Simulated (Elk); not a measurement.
# KMnF3: moments or none, part 2 of 2

Aim: find out whether KMnF3 carries moments when they start parallel, and what they gain.

Elk 11.2.3 (patched build); PBE with U = 3.30 eV, J = 0.90 eV on Mn d; all-electron APW+lo, Dirac cores, scalar-relativistic bands.

So far. Step 2 (Start 1: ferro +): After 20 cycles the largest moment stands at 4.52 μB.

### 3. Run 2 (no spin polarisation)

This run holds no moments, which gives a state to set the others against.

The input, elk.in:

```
tasks
  0

xctype
  20

rgkmax
  7.0

nempty
  12

swidth
  0.003

epsengy
  1e-05

maxscl
  100

lmaxi
  3

sppath
  './'

avec
  7.91662965389 0.00000000000 0.00000000000
  0.00000000000 7.91662965389 0.00000000000
  0.00000000000 0.00000000000 7.91662965389

atoms
  3
  'K.in'
  1
  0.5000000000 0.5000000000 0.5000000000   0.000000 0.000000 0.000000
  'Mn.in'
  1
  0.0000000000 0.0000000000 0.0000000000   0.000000 0.000000 0.000000
  'F.in'
  3
  0.5000000000 0.0000000000 0.0000000000   0.000000 0.000000 0.000000
  0.0000000000 0.5000000000 0.0000000000   0.000000 0.000000 0.000000
  0.0000000000 0.0000000000 0.5000000000   0.000000 0.000000 0.000000

ngridk
  6 6 6

dft+u
  1 1
  2 2 0.121273 0.033074
```

The run is started by

```console
> OMP_NUM_THREADS=2 elk
```

Numbers of over 12 decimals in the logs are rounded to 6 here.

What it wrote:

```text
Warning(gndstate): forces or DFT+U at lmaxo under 8 : 6
  [figures from our tests cut]: type lmaxo 8 and lmaxapw 10

--- INFO.OUT ---
┌─────────────────────────┐
│ Elk code version 11.2.3 │
└─────────────────────────┘

All units are atomic (Hartree, Bohr, etc.)

┌─────────────────────────────────────────────────┐
│ Ground-state run starting from atomic densities │
└─────────────────────────────────────────────────┘

Lattice vectors :
   7.916629654       0.000000000       0.000000000
   0.000000000       7.916629654       0.000000000
   0.000000000       0.000000000       7.916629654

Species : 1 (K)
 parameters loaded from : K.in
 name : potassium
 nuclear charge    :   -19.00000000
 electronic charge :    19.00000000
 atomic mass :    71271.84090
 muffin-tin radius :    2.400000000
 number of radial points in muffin-tin :    993
 inner part over the whole radius :   0.9891652203E-02
 number on inner part of muffin-tin    :    697
 approximate nuclear radius :   0.6514746337E-04
 number of mesh points to nuclear radius :    319
 atomic positions (lattice), magnetic fields (Cartesian) :
  1 :   0.00000000  0.00000000  0.00000000    0.00000000  0.00000000  0.00000000

Species : 2 (Mn)
 parameters loaded from : Mn.in
 name : manganese
 nuclear charge    :   -25.00000000
 electronic charge :    25.00000000
 atomic mass :    100145.9370
 muffin-tin radius :    2.131808087
 number of radial points in muffin-tin :    993
 inner part over the whole radius :   0.9991345988E-02
 number on inner part of muffin-tin    :    698
 approximate nuclear radius :   0.7074591925E-04
 number of mesh points to nuclear radius :    332
 atomic positions (lattice), magnetic fields (Cartesian) :
  1 :   0.50000000  0.50000000  0.50000000    0.00000000  0.00000000  0.00000000

Species : 3 (F)
 parameters loaded from : F.in
 name : fluorine
 nuclear charge    :   -9.000000000
 electronic charge :    9.000000000
 atomic mass :    34631.97045
 muffin-tin radius :    1.776506740
 number of radial points in muffin-tin :    593
 inner part over the whole radius :   0.9817070410E-02
 number on inner part of muffin-tin    :    408
 approximate nuclear radius :   0.5278478738E-04
 number of mesh points to nuclear radius :    176
 atomic positions (lattice), magnetic fields (Cartesian) :
  1 :   0.00000000  0.50000000  0.50000000    0.00000000  0.00000000  0.00000000
  2 :   0.50000000  0.00000000  0.50000000    0.00000000  0.00000000  0.00000000
  3 :   0.50000000  0.50000000  0.00000000    0.00000000  0.00000000  0.00000000

Total number of atoms per unit cell :    5
Total muffin-tin volume :    168.9425637
 ratio of muffin-tin to unit cell volume :   0.3405007666

Spin treatment :
 spin-unpolarised

Number of Bravais lattice symmetries :   48
Number of crystal symmetries         :   48
Crystal has inversion symmetry
Real symmetric eigensolver will be used

k-point grid :      6     6     6
k-point offset :    0.000000000       0.000000000       0.000000000
k-point set is reduced with full crystal symmetry group
Total number of k-points :       20

Muffin-tin radius times maximum |G+k| :    7.000000000
 using average radius
Maximum |G+k| for APW functions       :    3.549217602
Maximum (1/2)|G+k|²                   :    6.298472792
Maximum |G| for potential and density :    12.00000000
Constant for pseudocharge density :    7
 order of it for each species :   14  14  14
 order of it for pair densities of each species (exact exchange by exxq0 0: 14) :   14  11   7
Radial integration step length :    1

G-vector grid sizes :     32    32    32
Number of G-vectors :    14411

Maximum angular momentum used for
 APW functions            :    8
 outer part of muffin-tin :    6
 inner part of muffin-tin :    3

Number of empty states         :     60
Total number of valence states :     83
Total number of core states    :     26

Third-order local-orbitals added for an l without core states : T
Total number of local-orbitals :     64

Exchange-correlation functional :     20     0     0
 Perdew-Burke-Ernzerhof, Phys. Rev. Lett. 77, 3865 (1996)
 gradient requirement :    1
 generalised gradient approximation (GGA)

DFT+U calculation
 fully localised limit (FLL)
 see Phys. Rev. B 52, R5467 (1995)
 species : 2 (Mn), l = 2, U =   0.12127300, J =   0.03307400

Smearing type :    3
 Fermi-Dirac
Smearing width :   0.3000000000E-02
Effective electronic temperature (K) :    947.3250744

Mixing type :    3
 Broyden mixing, J. Phys. A: Math. Gen. 17, L317 (1984)

Kohn-Sham potential initialised from atomic data

┌──────────────────────────────┐
│ Self-consistent loop started │
└──────────────────────────────┘

┌─────────────────┐
│ Loop number : 1 │
└─────────────────┘

Energies :
 Fermi                       :     0.10018278696050E-01
 sum of occupied eigenvalues :     -1183.6077843725
 electron kinetic            :      2081.5152333580
 core electron kinetic       :      1849.2118088538
 Coulomb                     :     -4025.2713694976
 Coulomb potential           :     -3102.8478887100
 nuclear-nuclear             :     -332.15896609180
 electron-nuclear            :     -4293.0713579934
 Hartree                     :      599.95895458766
 Madelung                    :     -2473.8474251426
 xc potential                :     -162.27512902040
 exchange                    :     -114.55836057893
 correlation                 :     -2.804902
 DFT+U                       :     0.139232
 electron entropic           :    -0.71770812222229E-02
 total energy                :     -2060.9873437413

Density of states at Fermi energy :    248.9294575
 (states/Hartree/unit cell)

Estimated indirect band gap :   0.1630207043E-02
 from k-point 17 to k-point 1
Estimated direct band gap   :   0.2559127562E-02
 at k-point 18

Charges :
 core                        :    26.00000000
 valence                     :    45.00000000
 interstitial                :    4.181154412
 muffin-tins (core leakage)
  species : 1 (K)
   atom 1                    :    17.51822946     ( -0.1025036607E-06)
  species : 2 (Mn)
   atom 1                    :    22.95989939     ( -0.2178035423E-06)
  species : 3 (F)
   atom 1                    :    8.780238914     ( -0.2854906058E-06)
   atom 2                    :    8.780238914     ( -0.2854906058E-06)
   atom 3                    :    8.780238914     ( -0.2854906058E-06)
 total in muffin-tins        :    66.81884559
 total calculated charge     :    70.99963775
 total charge                :    71.00000000
 error                       :   0.3622459465E-03

[... earlier loops left out ...]

┌──────────────────┐
│ Loop number : 20 │
└──────────────────┘

Energies :
 Fermi                       :     0.115398
 sum of occupied eigenvalues :     -1174.5586075964
 electron kinetic            :      2078.4924652909
 core electron kinetic       :      1848.8704620159
 Coulomb                     :     -4022.1944233182
 Coulomb potential           :     -3101.7498921589
 nuclear-nuclear             :     -332.15896609180
 electron-nuclear            :     -4287.9150957124
 Hartree                     :      597.87963848597
 Madelung                    :     -2471.3194772388
 xc potential                :     -151.30118072836
 exchange                    :     -114.14386293685
 correlation                 :     -2.803299
 DFT+U                       :     0.151454
 electron entropic           :    -0.52791842051817E-02
 total energy                :     -2060.5029447701

Density of states at Fermi energy :    183.8167826
 (states/Hartree/unit cell)

Estimated indirect band gap :   0.2751731589E-02
 from k-point 17 to k-point 18
Estimated direct band gap   :   0.2924387062E-02
 at k-point 18

Charges :
 core                        :    26.00000000
 valence                     :    45.00000000
 interstitial                :    4.467274562
 muffin-tins (core leakage)
  species : 1 (K)
   atom 1                    :    17.58887915     ( -0.1018160507E-06)
  species : 2 (Mn)
   atom 1                    :    23.07166059     ( -0.2178034570E-06)
  species : 3 (F)
   atom 1                    :    8.624061898     ( -0.2854697723E-06)
   atom 2                    :    8.624061898     ( -0.2854697723E-06)
   atom 3                    :    8.624061898     ( -0.2854697723E-06)
 total in muffin-tins        :    66.53272544
 total calculated charge     :    70.99964224
 total charge                :    71.00000000
 error                       :   0.3577575935E-03

┌──────────────────────────────┐
│ Self-consistent loop stopped │
└──────────────────────────────┘

Warning : forces or DFT+U at lmaxo under 8 : 6

Wrote STATE.OUT
```

It took 98 s on 2 threads of Intel Xeon Platinum 8488C (Sapphire Rapids), shared host; peak memory 0.2 GiB; 3.2 min of CPU time.

This step gave:

| Property | Result |
| --- | --- |
| density of states at the Fermi level | 6.755 states/eV/cell |
| final state | non-magnetic (no spin polarisation) |

It lies 3860 meV a seeded atom over the first start.

### 4. Another try

An input with a fault is tried, to see how the program answers.

The input, elk.in:

```
tasks
  0

xctype
  20

rgkmax
  7.0

nempty
  12

swidth
  0.003

reducebf
  0.6

epsengy
  1e-05

maxscl
  50

lmaxi
  3

spinpol
  .true.

sppath
  './'

scale
  1.88972612

avec
  7.91662965389 0.00000000000 0.00000000000
  0.00000000000 7.91662965389 0.00000000000
  0.00000000000 0.00000000000 7.91662965389

atoms
  3
  'K.in'
  1
  0.5000000000 0.5000000000 0.5000000000   0.000000 0.000000 0.000000
  'Mn.in'
  1
  0.0000000000 0.0000000000 0.0000000000   0.000000 0.000000 -0.450000
  'F.in'
  3
  0.5000000000 0.0000000000 0.0000000000   0.000000 0.000000 0.000000
  0.0000000000 0.5000000000 0.0000000000   0.000000 0.000000 0.000000
  0.0000000000 0.0000000000 0.5000000000   0.000000 0.000000 0.000000

ngridk
  6 6 6

dft+u
  1 1
  2 2 0.121273 0.033074
```

The run is started by

```console
> OMP_NUM_THREADS=2 elk
```

What it wrote:

```text
┌─────────────────────────┐
│ Elk code version 11.2.3 │
└─────────────────────────┘

All units are atomic (Hartree, Bohr, etc.)

┌─────────────────────────────────────────────────┐
│ Ground-state run starting from atomic densities │
└─────────────────────────────────────────────────┘

Lattice vectors :
   14.96026184       0.000000000       0.000000000
   0.000000000       14.96026184       0.000000000
   0.000000000       0.000000000       14.96026184

Species : 1 (K)
 muffin-tin radius :    2.400000000
 atomic positions (lattice), magnetic fields (Cartesian) :
  1 :   0.00000000  0.00000000  0.00000000    0.00000000  0.00000000  0.00000000

Species : 2 (Mn)
 muffin-tin radius :    2.400000000
 atomic positions (lattice), magnetic fields (Cartesian) :
  1 :   0.50000000  0.50000000  0.50000000    0.00000000  0.00000000 -0.45000000

Species : 3 (F)
 muffin-tin radius :    2.000000000
 atomic positions (lattice), magnetic fields (Cartesian) :
  1 :   0.00000000  0.50000000  0.50000000    0.00000000  0.00000000  0.00000000
  2 :   0.50000000  0.00000000  0.50000000    0.00000000  0.00000000  0.00000000
  3 :   0.50000000  0.50000000  0.00000000    0.00000000  0.00000000  0.00000000

Total number of atoms per unit cell :    5
Total muffin-tin volume :    216.3426365
 ratio of muffin-tin to unit cell volume :   0.6461368852E-01

Spin treatment :
 spin-polarised
 global magnetic field (Cartesian) :    0.000000000       0.000000000       0.000000000
 collinear magnetisation in z-direction

Number of Bravais lattice symmetries :   48
Number of crystal symmetries         :   48
Crystal has inversion symmetry
Real symmetric eigensolver will be used

k-point grid :      6     6     6
k-point offset :    0.000000000       0.000000000       0.000000000
k-point set is reduced with full crystal symmetry group
Total number of k-points :       20

Muffin-tin radius times maximum |G+k| :    7.000000000
 using average radius
Maximum |G+k| for APW functions       :    3.240740741
Maximum (1/2)|G+k|²                   :    5.251200274
Maximum |G| for potential and density :    12.00000000
Constant for pseudocharge density :    7
 order of it for each species :   14  14  14
 order of it for pair densities of each species (exact exchange by exxq0 0: 14) :   12  12   8
Radial integration step length :    1

G-vector grid sizes :     60    60    60
Number of G-vectors :    97569

Maximum angular momentum used for
 APW functions            :    8
 outer part of muffin-tin :    6

Number of empty states         :     60
Total number of valence states :    166
Total number of core states    :     26

Third-order local-orbitals added for an l without core states : T
Total number of local-orbitals :     64

Exchange-correlation functional :     20     0     0
 Perdew-Burke-Ernzerhof, Phys. Rev. Lett. 77, 3865 (1996)
 gradient requirement :    1
 generalised gradient approximation (GGA)

DFT+U calculation
 fully localised limit (FLL)
 see Phys. Rev. B 52, R5467 (1995)
 species : 2 (Mn), l = 2, U =   0.12127300, J =   0.03307400

Smearing type :    3
 Fermi-Dirac
Smearing width :   0.3000000000E-02
Effective electronic temperature (K) :    947.3250744

Mixing type :    3
 Broyden mixing, J. Phys. A: Math. Gen. 17, L317 (1984)

Kohn-Sham potential initialised from atomic data

┌──────────────────────────────┐
│ Self-consistent loop started │
└──────────────────────────────┘

[... earlier loops left out ...]

┌─────────────────┐
│ Loop number : 6 │
└─────────────────┘

[key lines of the parts left out:]
total energy                :     -2059.5420192248
```

The job ended after 5 min (2 threads; peak memory 0.58 GiB).

The run was cut off at its time limit.

The fault put into the input: lattice vectors scaled to bohr twice.

The vectors were already in bohr, so the added factor sets the atoms 1.89 times too far apart.

### 5. Ranking

These are free energies at a smearing of 0.0816 eV, so its entropy term is in the differences. They are divided by the number of seeded atoms, so that cells of unlike size compare.

Orders:

```csv
start,final state,typed order kept,energy over the lowest (meV a seeded atom),largest sphere moment (μB),net moment (μB a primitive cell),DOS at the Fermi level (states/eV a primitive cell),mesh matched,CPU time (s)
ferro +,ferromagnetic,yes,0,4.518,5,0,yes,1475
no spin polarisation,non-magnetic,-,3860,0,0,6.755,yes,191.8
```

### 6. What came out

* lower run: with moments
* largest site moment: 4.52 μB
* run without spin seeds, over the lowest: 3860 meV a seeded atom

The crystal holds moments, up to 4.52 μB, and gains 3860 meV a seeded atom by them. Under a U a spinless open shell is left with part-filled orbitals, which the U penalises, so its energy is no clean measure of what the moments gain. No antiferromagnetic order was tried, so the session says nothing on how the moments order. With a GGA and lmaxo under 10 this build's totals carry angular errors that reach some ten meV an atom in oxides, so smaller differences are in doubt.

[Logs and program files are shortened in this print: banners, set-up blocks, solver, clock and traceback lines can be left out without a mark of their own.]

[Logs are printed without paths, hosts, clocks, repeated set-up lines and the standing remarks that a program may print on its own settings, such as how far it seeks lower states.]

[Hosts, paths, dates, database ids (printed as entryN), source tags and the programs' standing remarks are cut or masked in the printed files.]

[Where a cell is said to come from a database of computed structures, the database is the Materials Project.]
